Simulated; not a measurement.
# Charge state −1 of Li_Na in Na2WO4 (Fd-3m), part 3 of 3

Aim: the structure, spin and electronic states of Li_Na in Na2WO4 (Fd-3m) with charge −1. The model is a cell of 56 host atoms with 1 Na taken out and 1 Li put in.

Plane-wave PAW DFT, PBEsol; relaxation and single points of a defect supercell at fixed charge in a uniform background.

So far. Step 3 (Levels and charges at this geometry): Under PBEsol at the zone centre alone, the highest filled state is spin up, spread over 54 of 56 atoms, and the lowest empty one, 0.11 eV above it, is spin down, spread over 54 of 56 atoms.

## Step 4: A variation

Level of this step: plane-wave PAW DFT, PBEsol; relaxation of a defect supercell at fixed charge, one choice changed.

The first relaxation is repeated from another random start, with a change in its input.

qm1_M1.try0/input.yaml

```yaml
crystal:
  lattice:
    - [9.1091061, 0.0, 0.0]
    - [0.0, 9.1091061, 0.0]
    - [0.0, 0.0, 9.1091061]
  atoms:
    - { symbol: Na, position: [0.125, 0.375, 0.375] }
    - { symbol: Na, position: [0.125, 0.875, 0.875] }
    - { symbol: Na, position: [0.625, 0.375, 0.875] }
[... 3 atom lines left out ...]
    - { symbol: Na, position: [0.875, 0.125, 0.875] }
    - { symbol: Na, position: [0.875, 0.625, 0.375] }
[... 2 atom lines left out ...]
    - { symbol: Na, position: [0.875, 0.375, 0.625] }
[... 3 atom lines left out ...]
    - { symbol: Na, position: [0.625, 0.125, 0.625] }
[... 12 atom lines left out ...]
    - { symbol: O, position: [0.86328797, 0.63671203, 0.63671203] }
    - { symbol: O, position: [0.13671203, 0.36328797, 0.63671203] }
[... 9 atom lines left out ...]
    - { symbol: O, position: [0.86328797, 0.36328797, 0.36328797] }
[... 3 atom lines left out ...]
    - { symbol: O, position: [0.88671203, 0.11328797, 0.61328797] }
[... 3 atom lines left out ...]
    - { symbol: O, position: [0.61328797, 0.38671203, 0.61328797] }
[... 7 atom lines left out ...]
    - { symbol: O, position: [0.88671203, 0.38671203, 0.88671203] }
    - { symbol: O, position: [0.88671203, 0.88671203, 0.38671203] }
  supercell: [1, 1, 1]
  defects: [{ substitution: { at: 10, symbol: Li } }]
total_charge: -1
basis:
  ecutwfc: 420
  xc_grid: 2
hamiltonian:
  xc: pbesol
kpoints:
  mp_grid: { grid: [1, 1, 1] }
magnetization:
  spin_polarized: true
  initial_magnetization: 1
  spin_locking: { lock_magnetization: hard }
scf:
  occupations: { method: fermi_dirac, width: 0.01 }
  max_iter: 80
output:
  forces: true
  charged_corrections:
    epsilon: 2.87
    static_epsilon: 6.09
    defect_position: [0.875, 0.375, 0.625]
relax:
  f_tol: 0.01
  max_steps: 40
  random_displacement: { amplitude: 0.1, seed: 4323 }
```

Launch:

```
> dft run input.yaml --threads 4 --pin off --max-ram 7536MiB --backend cpu --events-out ev --progress --plain --runs-dir out
```

Numbers of over 12 decimals in the logs are rounded to 6 here.

What it wrote:

```text
[...]
Crystal: 56 atoms, lattice volume = 755.835 Å³
Basis set: ecut = 420 eV, 14771 PW (Γ), exchange–correlation on 128×128×128 points (8 copies of the dense FFT grid, shifted against one another)
Bands: 278, of which v1, the nominal top of the filled ones, is band 222 counted from 1 (221 counted from 0)
Symmetry: 1 space group operations
k-points: 1
[...]
Starting moments: Σ|m| = 1 μB on 56 of 56 sites
[...]
SCF iter   1: F=—  HF=-122326.810810 eV  |F-HF|=—  |Δ(HF+E_count)|=         —  Δρ=4.37e-2 (↑4.36e-2 ↓4.37e-2)  dr2=9.94e1  dr2_m=6.95e-3  M=1.000 μB ∫|m|=1.002 μB  β_m=0.30  ethr=3.10e-3  ⟨swp⟩=6.0  Hψ=2002  notcnv=0  defer=2
[...]
SCF iter  12: F=-122365.600801 eV  HF=-122365.600801 eV  |F-HF|=1.20e-7  |Δ(HF+E_count)|=   1.38e-7  Δρ=2.84e-6 (↑2.84e-6 ↓2.15e-6)  dr2=2.83e-7  dr2_m=6.36e-9  M=1.000 μB ∫|m|=1.083 μB  ethr=3.62e-10  ⟨swp⟩=2.0  Hψ=1497  notcnv=0
SCF 1 converged in 12 iterations: F = -122365.600801 eV  dr2 = 2.83e-7
[...]
relax step   1: F+E_penalty+E_count = -122365.60080055 eV  Δ(F+E_penalty+E_count) = +0.000e0 eV  max|allowed force component| = 1.118e1 eV/Å  Δτ_max = 0.0000 Å  (12 SCF iters, dr2 threshold 2.50e-6 eV, accepted)
[...]
relax step   2: F+E_penalty+E_count = -122370.60041526 eV  Δ(F+E_penalty+E_count) = -5.000e0 eV  max|allowed force component| = 1.571e0 eV/Å  Δτ_max = 0.1726 Å  (7 SCF iters, dr2 threshold 1.00e-4 eV, accepted)
[...]
relax step   5: F+E_penalty+E_count = -122371.06752593 eV  Δ(F+E_penalty+E_count) = -3.861e-3 eV  max|allowed force component| = 3.494e-2 eV/Å  Δτ_max = 0.0178 Å  (7 SCF iters, dr2 threshold 2.67e-7 eV, accepted)
[...]
relax step   7: F+E_penalty+E_count = -122371.06835508 eV  Δ(F+E_penalty+E_count) = -1.477e-4 eV  max|allowed force component| = 6.540e-3 eV/Å  Δτ_max = 0.0042 Å  (6 SCF iters, accepted)
NSCF: frozen V_eff on 1 k-points
[...]
SCF converged after 6 iterations
[...]
Magnetization: 1.0000 μB (222.0000 up, 221.0000 down)
Absolute magnetization: 1.0760 μB (∫|ρ↑−ρ↓|, with the PAW one-centre terms)
[...]
Per-site moments (μB) at R_I (Å): [(0.00395926, 0.980378), (0.00307492, 0.981760), (0.00395343, 0.982748), [... 53 left out ...]
Free energy (F): -122371.068355 eV
[...]
Internal energy: -122371.068355 eV  (E = F + TS)
E sigma→0 (E₀):  -122371.068355 eV
Entropy (-TS):   -0.000000 eV (-0.000 meV/atom)
Fermi energy:    9.182699 (↑ 9.289471, ↓ 6.771427) eV
[...]
--- Forces (eV/Å), atoms counted from 1 ---
  atom   1  Na    -0.00041817     0.00075540    -0.00014385
  atom   2  Na    -0.00004983    -0.00011310     0.00043240
  atom   3  Na    -0.00004982    -0.00069192    -0.00103359
  [... 3 atoms left out ...]
  atom   7  Na    -0.00009312     0.00040432     0.00086510
  [... 3 atoms left out ...]
  atom  11  Li    -0.00083197     0.00224785    -0.00035024
  [... 3 atoms left out ...]
  atom  15  Na    -0.00077203     0.00084498     0.00083580
  [... 12 atoms left out ...]
  atom  28  O     -0.00085488     0.00213084     0.00184869
  atom  29  O      0.00167817    -0.00111171     0.00141686
  [... 9 atoms left out ...]
  atom  39  O      0.00138941     0.00200549     0.00319206
  [... 3 atoms left out ...]
  atom  43  O      0.00245645    -0.00653988    -0.00475375
  [... 3 atoms left out ...]
  atom  47  O      0.00023769     0.00116249     0.00043392
  [... 7 atoms left out ...]
  atom  55  O     -0.00093491     0.00052235    -0.00118019
  [... 1 atom left out ...]
  max |Σ_I F_I| component: 2.01e-5 eV/Å
--- Charged-cell corrections in eV (Makov–Payne, q = -1.000 e, ε = 6.090) ---
[...]
E_corr1          = +0.368242  (monopole, q²α_M/2εL)
[...]
--- Band table (eV) ---
[...]
--- Relaxed structure (7 steps of the walk, 7 accepted, 0 SCFs on fresh bases) ---
  F+E_penalty+E_count = -122371.06835508 eV   max|allowed force component| = 6.540e-3 eV/Å
  atoms:
    - { symbol: Na, position: [0.122661, 0.373915, 0.377871] }
    - { symbol: Na, position: [0.125438, 0.874621, 0.874963] }
    - { symbol: Na, position: [0.626661, 0.374243, 0.873991] }
[...]
- { symbol: Na, position: [0.875834, 0.127037, 0.872331] }
[...]
- { symbol: Li, position: [0.869167, 0.380997, 0.625705] }
[...]
- { symbol: Na, position: [0.627610, 0.126330, 0.624914] }
[...]
- { symbol: O, position: [0.861774, 0.624006, 0.637918] }
    - { symbol: O, position: [0.127037, 0.361678, 0.638603] }
    [... 9 atoms left out ...]
    - { symbol: O, position: [0.861398, 0.361972, 0.374541] }
    [... 3 atoms left out ...]
    - { symbol: O, position: [0.888269, 0.122871, 0.611673] }
    [... 3 atoms left out ...]
    - { symbol: O, position: [0.625720, 0.388062, 0.612338] }
    [... 7 atoms left out ...]
    - { symbol: O, position: [0.887819, 0.388355, 0.875375] }
    [... 1 atom left out ...]
```

It took 75 s on 4 threads of Arm Neoverse V1, shared host; peak memory 1.5 GiB.

The change under test: another random start. Keys that steer the run, such as step limits, occupations and the start, can differ too, as the input shows.

The steps of the relaxation:

```
step  energy less that of the first step (eV)  largest force component (eV/Å)
   1                                   0.0000                         11.1849
   2                                  -4.9996                          1.5706
   3                                  -5.3569                          0.2660
   4                                  -5.4629                          0.0654
   5                                  -5.4667                          0.0349
   6                                  -5.4674                          0.0168
   7                                  -5.4676                          0.0065
```

The atoms that moved most (Å, from the sites as typed, ahead of the random displacement, the mean shift of all atoms taken out):

```
atom      dx      dy      dz  length
 O28  -0.016  -0.112   0.010   0.113
 O47   0.111   0.016  -0.010   0.113
 O55   0.008   0.019  -0.104   0.106
 O39  -0.019  -0.008   0.102   0.104
 O43   0.012   0.091  -0.016   0.093
 O29  -0.090  -0.011   0.016   0.092
Li11  -0.055   0.059   0.006   0.081
 W20   0.013  -0.047  -0.014   0.051
```

With the change (another random start) the relaxation ends 0.000 eV below the first, level with it.

From the caveats of place-levels on the PBEsol run of this state at the zone centre alone, each cut to its opening words:

- charge −1 (1 μB): it parts from the run at its places by a charge that spreads by about 4 Å along one vector (1.6 Å or more is wide), by its potential at epsilon 2.87, taken for [...]
- charge −1 (1 μB): its only k-point is the zone centre, where a defect's energies can be off by tenths of an eV or more
- charge −1 (1 μB): flagged: stability check not made

The relaxation ends 98 meV an atom lower than the displaced start, with a largest force component of 0.0065 eV/Å.

## Step 5: What came out

```
charge                                                                 : −1
total moment                                                           : 1.00 μB, locked in the input
energy gained in the first finished relaxation of this state as set up : 1.18 eV, from the randomly displaced start
largest displacement from the ideal sites                              : 0.11 Å
neighbours of Li11                                                     : O 2.22, O 2.25, O 2.26, O 2.31, O 2.33, O 2.36 Å
move of Li11 off its site                                              : 0.07 Å
highest filled state at the first k-point                              : spin up, spread over 54 of 56 atoms
lowest empty state at the first k-point                                : 0.11 eV above it, spin down, spread over 54 of 56 atoms
```

What this shows: At charge −1 the cell relaxes by 1.18 eV from its start (a figure that depends in part on that start) in its first finished relaxation; after the last one (PBEsol) atoms stand up to 0.11 Å from the ideal sites; at the first k-point the highest filled state is spread over 54 of 56 atoms and the lowest empty one lies 0.11 eV above it. place-levels (PBEsol) holds charge −1 at 1 μB. The energy fell by 1.176 eV from the randomly displaced start; against the sites as typed, O29 ends farthest off, by 0.11 Å, once the mean shift is taken out. Against a neutral run at the same places, place-levels reads the difference in charge as wide (4.03 Å where it is widest against the cell, wide from 1.58 Å); the carrier so read can be that of either run. Under PBEsol the spin or a carrier reads as spread out; as far as it is, those hyperfine couplings shrink as the cell grows and aren't those of a centre alone. With the change (another random start) the relaxation ends 0.000 eV below the first, level with it. What this leaves open: sampling at the zone centre alone can move energies of charged and open-shell states by tenths of an eV or more in cells of this size; PBEsol makes the gap too small and tends to spread out bound carriers; spin–orbit coupling, which can matter with heavy atoms, is left out.

[Logs are printed without paths, hosts, clocks, repeated set-up lines and the standing remarks that a program may print on its own settings, such as how far it seeks lower states.]

[Hosts, paths, dates, database ids (printed as entryN), source tags and the programs' standing remarks are cut or masked in the printed files.]

[A defect's name tells the site on which it was built; relaxed atoms can leave that site.]

[For some hosts the program warned that the k-mesh of the response run may be too coarse for force constants and the static dielectric constant; such warnings are not shown here.]
